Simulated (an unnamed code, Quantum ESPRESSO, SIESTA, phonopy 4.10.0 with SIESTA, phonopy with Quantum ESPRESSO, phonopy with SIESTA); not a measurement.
The vibrational modes at Γ computed for MgTl, space group Pm-3m.

Method: DFT LDA, numerical atomic orbitals (TZP), PseudoDojo norm-conserving pseudopotentials converted to PSML (phonopy 4.10.0 with SIESTA 5.4.2). Settings: grid guard on, TZP basis, cutoff 800 Ry, orbital energy shift 0.002 Ry, smearing width 0.1 eV, 16×16×16 k-mesh, 1×1×1 supercell, displacement 0.02 Å, n displaced cells 2.

The database entry behind the starting cell differs from later determinations by our own check (0.1 to 0.3 % short, probably kX units), so it need not match the best structure at ambient conditions.

No LO-TO term; unit eigenvectors of the mass-weighted matrix. Modes at Γ, with each element's share of the kinetic energy:

```csv
mode,frequency (cm⁻¹),symmetry,Mg %,Tl %
1,0.0,T1u,11,89
2,0.0,T1u,11,89
3,0.0,T1u,11,89
4,166.7,T1u,89,11
5,166.7,T1u,89,11
6,166.7,T1u,89,11
```

Displacements in mode 4 (166.7 cm⁻¹), the largest set to 1:
```
Mg1  0.00  1.00  0.00
Tl2  0.00 -0.12  0.00
```

What does this show?

The highest mode in this list at Γ, 166.7 cm⁻¹, is mostly motion of Mg (89 % of the kinetic energy). 2 atoms give 6 modes, of which three are translations at zero and 3 are optical. In the optical mode the centre of mass rests, so Mg takes the share M(Tl)/(M(Mg) + M(Tl)) = 89 % of the kinetic energy.

Run time: 6.1 min on 2 threads of Arm Neoverse V1, shared host (SIESTA, forces on displaced supercells, LDA, MgTl, 2 atoms, k-mesh 16×16×16, basis TZP, supercell 1×1×1).

[Host names and launcher messages were left out of these logs when they were recorded.]

[Logs are printed without paths, hosts, clocks, repeated set-up lines and the standing remarks that a program may print on its own settings, such as how far it seeks lower states.]

[Hosts, paths, dates, database ids (printed as entryN), source tags and the programs' standing remarks are cut or masked in the printed files.]

[This study's Quantum ESPRESSO runs used version 7.5.]
